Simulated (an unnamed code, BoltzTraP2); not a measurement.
# Band extrema and thermoelectric coefficients of ZnCdSe2

Wanted: the gap, valleys, effective masses and constant-relaxation-time transport of ZnCdSe2.

Program: the unnamed code. Level of theory: DFT PBEsol, scalar-relativistic, plane waves, PAW. Results are calculated unless marked as measured.

Most raw output is cut from this account.

## (1) The starting structure

Symmetry: P3m1, No. 156, trigonal system. The conventional cell has a = 4.225 Å, b = 4.225 Å, c = 6.925 Å, α = 90.00°, β = 90.00°, γ = 120.00°. Nearest to Zn lie 4 Se at 2.48 to 2.55 Å. Cd has 4 Se at 2.64 to 2.69 Å nearest. Se has 3 Zn at 2.55 Å and 1 Cd at 2.69 Å nearest. Se has 1 Zn at 2.48 Å and 3 Cd at 2.64 Å nearest. Farther neighbours and most contacts between anions are not listed.

As a file:

```cif
data_structure
_symmetry_space_group_name_H-M 'P 1'
_symmetry_Int_Tables_number 1
_cell_length_a 4.2250
_cell_length_b 4.2250
_cell_length_c 6.9253
_cell_angle_alpha 90.000
_cell_angle_beta 90.000
_cell_angle_gamma 120.000
_cell_volume 107.06
loop_
_atom_site_label
_atom_site_type_symbol
_atom_site_fract_x
_atom_site_fract_y
_atom_site_fract_z
_atom_site_occupancy
Zn1 Zn 0.00000 0.00000 0.00013 1
Cd2 Cd 0.66667 0.33333 0.49714 1
Se3 Se 0.66667 0.33333 0.10854 1
Se4 Se 0.00000 0.00000 0.64220 1
```

## (2) A first look on a coarse mesh

A coarse mesh with broad smearing shows cheaply whether there is a gap and how far the cell is from rest. The later settings follow from it.

The input, input.yaml:

```yaml
crystal:
  lattice:
    - [4.224969, 0.0, 0.0]
    - [-2.112484, 3.65893, 0.0]
    - [0.0, 0.0, 6.925334]
  atoms:
    - { symbol: Zn, position: [0.0, 0.0, 0.000126] }
    - { symbol: Cd, position: [0.666667, 0.333333, 0.497138] }
    - { symbol: Se, position: [0.666667, 0.333333, 0.10854] }
    - { symbol: Se, position: [0.0, 0.0, 0.642196] }
kpoints:
  mp_grid: { grid: [6, 6, 4] }
hamiltonian:
  xc: pbesol
scf:
  occupations: { method: gaussian, width: 0.1 }
output:
  forces: true
  stress: true
  eigenvalues: true
```

Command:

```sh
$ dft run input.yaml --threads 2 --pin off --max-ram 5120MiB --backend cpu --events-out ev --progress --plain --runs-dir out
```

The job ended after 4.5 s (2 threads of AMD EPYC 7R43, shared host; peak memory 0.42 GiB; 8.6 s of CPU time).

This step gave:

```yaml
free_energy: -22315.6848 eV
pressure: -3.012 GPa
energy_per_atom: -5578.9212 eV
volume_per_atom: 26.76 Å³
vbm_k: 0, 0, 0
cbm_k: 0, 0, 0
gap_on_the_ground_state_mesh: 0.5413 eV
direct_gap_on_the_ground_state_mesh: 0.5413 eV
```

Force by atom:

```csv
atom,x (eV/Å),y (eV/Å),z (eV/Å),size
Zn1,0.0000,0.0000,0.0088,0.0088
Cd2,0.0000,0.0000,-0.0524,0.0524
Se3,0.0000,0.0000,0.0591,0.0591
Se4,0.0000,0.0000,-0.0155,0.0155
```

The cell starts stretched (-3.0 GPa), and the mesh shows a gap of 0.54 eV.

## (3) Relaxing the structure

Band edges move by tens of meV for each per cent of volume, so cell and ions are relaxed before anything is read from the bands.

input.yaml, the sections that differ from step 2:

```yaml
kpoints:
  mp_grid: { grid: [12, 12, 6] }
scf:
  occupations: { method: gaussian, width: 0.02 }
output:
  forces: true
  stress: true
  eigenvalues: true
  write_density: true
  write_potential: true
  elf: true
  volumetric_format: npy
relax:
  adjacent_minimum: "off"
  f_tol: 0.005
  max_steps: 80
  cell: { stress_tol: 0.05 }
# crystal, hamiltonian: as in step 2
```

Elapsed: 1.8 min, on 2 threads; peak memory 0.68 GiB.

The steps of the relaxation:

```csv
step,energy less that of the first step (eV),largest force component (eV/Å),pressure (GPa),volume (Å³)
1,0.0000,0.0579,-3.01,107.06
2,-0.0577,0.3040,0.59,99.82
3,-0.0663,0.0803,0.01,100.56
4,-0.0670,0.0035,-0.02,100.64
5*,-0.0655,0.0035,-0.02,100.64
```

Relaxation steps marked * repeat the geometry before them on a plane-wave basis chosen anew for their cell, so energy and pressure can jump there.

The run keeps the 6 symmetry operations that it works with, so distortions that break them were not tested.

```csv
"conventional cell, symmetrised",before,after,change
a (Å),4.225,4.125,-2.4 %
b (Å),4.225,4.125,-2.4 %
c (Å),6.925,6.830,-1.4 %
volume (Å³/atom),26.76,25.16,-6.0 %
```

The atoms that moved most (Å, as changes of fractional coordinates times the final cell):

```csv
atom,dx,dy,dz,length
Cd2,0.000,0.000,-0.025,0.025
Se4,0.000,0.000,0.013,0.013
Zn1,0.000,0.000,0.007,0.007
```

Numbers from this step:

```
free energy                         : -22315.7562 eV
pressure                            : -0.02222 GPa
energy per atom                     : -5578.9390 eV
volume per atom                     : 25.16 Å³
gap on the ground-state mesh        : 0.6567 eV
direct gap on the ground-state mesh : 0.6567 eV
```

ELF in the ac plane at fractional y = 0.000, with atoms of Zn and Se within 0.2 Å of it. It is the smooth field of the valence electrons, not physical close to the nuclei.

Ten even steps from '0' (0.00) to '9' (0.80), each cell a mean:
```
00122344432200
01222222222210
22221100012222
55542000012455
99874100025799
99986300137999
57997410258986
14998411259973
25997421259984
68996311248997
99984222226899
88753222224688
66432222222356
22211122211122
00001111110000
00001122210000
00012344321000
11123566643111
11235677764221
22235788874222
11225788874221
00124788763210
00123577652200
```
Columns run along a (4.1 Å), rows up along c (6.8 Å). Atoms in or near the plane, at fractional coordinates: Zn at (0.00, 0.00), Se at (0.00, 0.64).

Electrostatic potential energy in the ac plane at fractional y = 0.000, with atoms of Zn and Se within 0.2 Å of it. With pseudopotentials it is smooth inside the atoms' cores, unlike the true potential.

Values in eV, 23 rows by 14 columns, each cell a mean:
```
-27 -27 -18  -1   8  10  11  11  11  10   6  -6 -23 -27
-25 -22  -9   4   9  11  11  11  11  10   8   2 -15 -23
 -8  -4   4   8  10  11  12  12  12  11  10   7   1  -5
  4   5   8   9  11  12  12  12  12  12  11   9   7   4
 -3   0   6   9  11  12  12  12  12  12  10   8   3  -1
-11 -11  -4   5  10  11  12  12  12  11   9   4  -8 -11
 -3  -7 -12  -1   9  11  12  12  11  11   6  -5 -11  -5
  2  -1 -11  -5   8  10  11  11  11  10   4  -9  -8   0
  1  -2 -11  -5   7   9   9   9  10   9   4  -8  -8  -1
 -6  -9 -10   0   8   8   8   8   8   8   6  -3 -12  -8
-11  -9  -1   6   8   8   6   6   7   8   8   5  -5 -10
  2   4   7   9   9   8   6   6   7   8   9   9   6   3
  9  10  10  10   9   8   7   6   7   8  10  10  10  10
 11  11  11  11  10   9   8   8   9   9  11  11  11  11
 12  12  12  11  11  10  10  10  10  10  11  11  12  12
 12  12  12  12  11  11  11  11  11  11  11  12  12  12
 11  11  12  12  11  11  11  11  11  11  12  12  12  11
 10  10  11  11  11  11  10  10  10  11  11  11  11  10
  8   8   9  10  10  10   9   9   9  10  10  10   9   8
 -3   0   6   8   9   9   8   7   8   9   9   8   4  -1
-21 -17  -4   5   8   8   7   7   8   8   8   4 -10 -18
-27 -27 -16   0   8   9   8   8   8   9   6  -4 -22 -27
-27 -27 -21  -4   8   9  10  10  10   9   5  -8 -25 -27
```
Columns run along a (4.1 Å; values clipped at the 3rd and 97th percentile), rows up along c (6.8 Å). Atoms in or near the plane, at fractional coordinates: Zn at (0.00, 0.00), Se at (0.00, 0.64).

Valence density in the ac plane at fractional y = 0.000, with atoms of Zn and Se within 0.2 Å of it. It is the smooth field of the valence electrons, not physical close to the nuclei.

Values in e/Å³, 23 rows by 14 columns, each cell a mean:
```
20  8  1  0  0  0  0  0  0  0  0  0  3 12
 4  2  1  0  0  0  0  0  0  0  0  0  1  3
 1  1  0  0  0  0  0  0  0  0  0  0  0  1
 0  0  0  0  0  0  0  0  0  0  0  0  0  0
 1  1  0  0  0  0  0  0  0  0  0  0  0  1
 2  1  1  0  0  0  0  0  0  0  0  0  1  2
12  6  1  1  0  0  0  0  0  0  0  1  3  8
34 15  2  1  0  0  0  0  0  0  0  1  5 21
28 13  2  1  0  0  0  0  0  0  0  1  5 18
 8  4  1  1  0  0  0  0  0  0  0  1  2  5
 1  1  1  0  0  0  0  0  0  0  0  0  1  1
 0  0  0  0  0  0  0  0  0  0  0  0  0  0
 0  0  0  0  0  0  0  0  0  0  0  0  0  0
 0  0  0  0  0  0  0  0  0  0  0  0  0  0
 0  0  0  0  0  0  0  0  0  0  0  0  0  0
 0  0  0  0  0  0  0  0  0  0  0  0  0  0
 0  0  0  0  0  0  0  0  0  0  0  0  0  0
 0  0  0  0  0  0  0  0  0  0  0  0  0  0
 0  0  0  0  0  0  0  0  0  0  0  0  0  0
 0  0  0  0  0  0  0  0  0  0  0  0  0  0
 2  1  0  0  0  0  0  0  0  0  0  0  1  1
15  6  1  0  0  0  0  0  0  0  0  0  2  9
36 15  2  0  0  0  0  0  0  0  0  1  4 21
```
Columns run along a (4.1 Å), rows up along c (6.8 Å). Atoms in or near the plane, at fractional coordinates: Zn at (0.00, 0.00), Se at (0.00, 0.64).

## (4) Tight relaxation

The runs that follow take small differences, which need a base closer to rest than an ordinary relaxation gives.

The input, input.yaml:

```yaml
crystal:
  lattice:
    - [4.1248590168, -2.818e-07, 0.0]
    - [-2.0624292643, 3.5722328365, 0.0]
    - [0.0, 0.0, 6.8299942149]
  atoms:
    - { symbol: Zn, position: [0.0, 0.0, 0.0011783398] }
    - { symbol: Cd, position: [0.6666666667, 0.3333333333, 0.4934456776] }
    - { symbol: Se, position: [0.6666666667, 0.3333333333, 0.1092564984] }
    - { symbol: Se, position: [0.0, 0.0, 0.6441194841] }
kpoints:
  mp_grid: { grid: [12, 12, 6] }
hamiltonian:
  xc: pbesol
scf:
  occupations: { method: fixed }
output:
  forces: true
  stress: true
  eigenvalues: true
relax:
  adjacent_minimum: "off"
  f_tol: 0.001
  max_steps: 60
  cell: { stress_tol: 0.01 }
```

It took 67 s on 2 threads; peak memory 0.62 GiB; 2.2 min of CPU time.

Little changed from the start: no atom moved by 0.005 Å and no cell edge by 0.1 %.

Numbers from this step:

```
pressure                            : 2.75e-4 GPa
volume per atom                     : 25.15 Å³
gap on the ground-state mesh        : 0.6560 eV
direct gap on the ground-state mesh : 0.6560 eV
```

## (5) Band mesh and path

A mesh of 18×18×8 points at fixed density shows where the extrema lie and feeds the interpolation.

The input, input.yaml:

```yaml
crystal:
  lattice:
    - [4.1235685875, -2.817e-07, 0.0]
    - [-2.0617840497, 3.5711152919, 0.0]
    - [0.0, 0.0, 6.8311577852]
  atoms:
    - { symbol: Zn, position: [0.0, 0.0, 0.0011641996] }
    - { symbol: Cd, position: [0.6666666667, 0.3333333333, 0.4933257001] }
    - { symbol: Se, position: [0.6666666667, 0.3333333333, 0.1093128349] }
    - { symbol: Se, position: [0.0, 0.0, 0.6441972654] }
kpoints:
  mp_grid: { grid: [12, 12, 6] }
  band_path:
    path:
      - [[0.0, 0.0, 0.0], [0.5, 0.0, 0.0], [0.33333333, 0.33333333, 0.0], [0.0, 0.0, 0.0], [0.0, 0.0, 0.5], [0.5, 0.0, 0.5], [0.33333333, 0.33333333, 0.5], [0.0, 0.0, 0.5]]
      - [[0.5, 0.0, 0.5], [0.5, 0.0, 0.0]]
      - [[0.33333333, 0.33333333, 0.5], [0.33333333, 0.33333333, 0.0]]
    npoints: 8
hamiltonian:
  xc: pbesol
scf:
  occupations: { method: gaussian, width: 0.01 }
  n_extra_bands: 10
output:
  eigenvalues: true
  boltztrap: { nscf_kmesh: [18, 18, 8] }
checkpoint:
  read: start.run
  write: ck
  compress: false
  write_wavefunctions: false
  write_every: 100000
```

The job ended after 55 s (2 threads; peak memory 0.81 GiB).

This step gave:

```
energy per atom : -5578.9391 eV
```

The electronic bands at the labelled points (eV, zero at the Fermi level of the run; v1 is the highest filled band, c1 the lowest empty one):

```csv
point,v4,v3,v2,v1,c1,c2,c3,c4
Γ,-1.34,-0.59,-0.33,-0.33,0.33,1.90,5.24,5.24
halfway,-2.64,-2.00,-1.04,-0.74,2.27,3.05,4.72,5.50
M,-3.46,-2.52,-2.03,-1.14,2.52,3.03,4.19,5.88
halfway,-3.49,-2.93,-2.15,-1.76,3.59,3.70,3.98,5.95
K,-3.92,-2.64,-2.55,-2.26,3.38,4.55,4.68,6.41
halfway,-3.03,-2.34,-1.20,-1.10,2.76,3.80,4.53,4.89
Γ,-1.34,-0.59,-0.33,-0.33,0.33,1.90,5.24,5.24
halfway,-1.25,-1.25,-0.44,-0.44,1.31,2.12,5.01,5.33
A,-1.13,-1.13,-0.59,-0.59,1.69,2.52,4.81,5.46
halfway,-2.22,-1.84,-1.70,-1.13,2.70,3.24,4.29,5.05
L,-2.18,-2.09,-1.91,-1.60,2.18,2.49,3.91,4.67
halfway,-2.92,-2.41,-1.88,-1.67,2.81,2.98,4.50,5.18
H,-3.44,-2.92,-1.78,-1.64,3.13,3.29,4.99,5.58
halfway,-2.24,-2.06,-1.82,-1.54,3.12,3.54,4.38,5.04
A,-1.13,-1.13,-0.59,-0.59,1.69,2.52,4.81,5.46
jump to L,-2.18,-2.09,-1.91,-1.60,2.18,2.49,3.91,4.67
halfway,-2.92,-2.39,-1.77,-1.34,2.18,2.81,4.45,5.05
M,-3.46,-2.52,-2.03,-1.14,2.52,3.03,4.19,5.88
jump to H,-3.44,-2.92,-1.78,-1.64,3.13,3.29,4.99,5.58
halfway,-3.74,-2.54,-2.17,-2.13,3.83,3.93,3.98,5.82
K,-3.92,-2.64,-2.55,-2.26,3.38,4.55,4.68,6.41
```

On this path the gap is direct, 0.66 eV, with the valence top at Γ and the conduction bottom at Γ.

## (6) Curvature at the band edges

Central differences along 13 directions give the curvature at each extremum. Two step lengths are used, which the caption names.

input.yaml, the sections that differ from step 5:

```yaml
kpoints:
  mp_grid: { grid: [12, 12, 6] }
output:
  eigenvalues: true
  eigenstates:
    kpoints:
      - [0.0, 0.0, 0.0]
      - [0.005250291, -0.002625145, 0.0]
      - [0.0, 0.004546885, 0.0]
      - [0.0, 0.0, 0.0086977]
      - [0.003712516, 0.001358876, 0.0]
      - [0.003712516, -0.005071391, 0.0]
      - [0.003712516, -0.001856258, 0.006150203]
      - [0.003712516, -0.001856258, -0.006150203]
      [... 98 more points cut here ...]
# crystal, hamiltonian, scf, checkpoint: as in step 5
```

Elapsed: 29 s, on 2 threads; peak memory 0.62 GiB.

Numbers from this step:

| Quantity | Value |
| --- | --- |
| gap | 0.656 eV |
| least direct gap at the extrema | 0.656 eV |

Principal masses from central differences at 0.008 and 0.03 1/Å; none where several bands meet, where no mass tensor could be fitted or where the gap at the point is too small for a parabola. Band extrema:

```csv
band,point,k1,k2,k3,valleys in the zone,degeneracy,E - E_VBM (eV),direct gap there (eV),m1 (m_e),m2 (m_e),m3 (m_e),DOS mass of one valley (m_e),conductivity mass (m_e),non-parabolicity (1/eV)
conduction,Γ,0,0,0,1,1,0.656,0.656,0.0682,0.0682,0.0747,0.0703,0.0702,1.3
valence,Γ,0,0,0,1,2,0,0.656,-,-,-,-,-,-
```

Cartesian directions of the cell. Directional masses, by row:

```csv
band,point,branch from the edge,offset from the edge (eV),m along 100 (m_e),m along 010 (m_e),m along 001 (m_e),m along 110 (m_e),m along 101 (m_e),m along 011 (m_e),m along 111 (m_e)
conduction,Γ,1,0,0.0682,0.0682,0.0747,0.0682,0.0713,0.0713,0.0702
valence,Γ,1,0,1.46,1.47,1.57,1.47,1.51,1.48,1.52
valence,Γ,2,0,0.0702,0.0702,1.57,0.0702,0.135,0.135,0.103
```

Band alignment, in eV, zero at the valence-band maximum:

```csv
,energy (eV)
conduction Γ,0.66
valence Γ,0.00
valence Γ,0.00
```

The refined gap is 0.656 eV, within a few meV of the value on the ground-state mesh.

(Part 1 of 2 ends here.)

[Launcher and loader lines and one remark on files are left out of these logs.]

[Logs are printed without paths, hosts, clocks, repeated set-up lines and the standing remarks that a program may print on its own settings, such as how far it seeks lower states.]

[Hosts, paths, dates, database ids (printed as entryN), source tags and the programs' standing remarks are cut or masked in the printed files.]
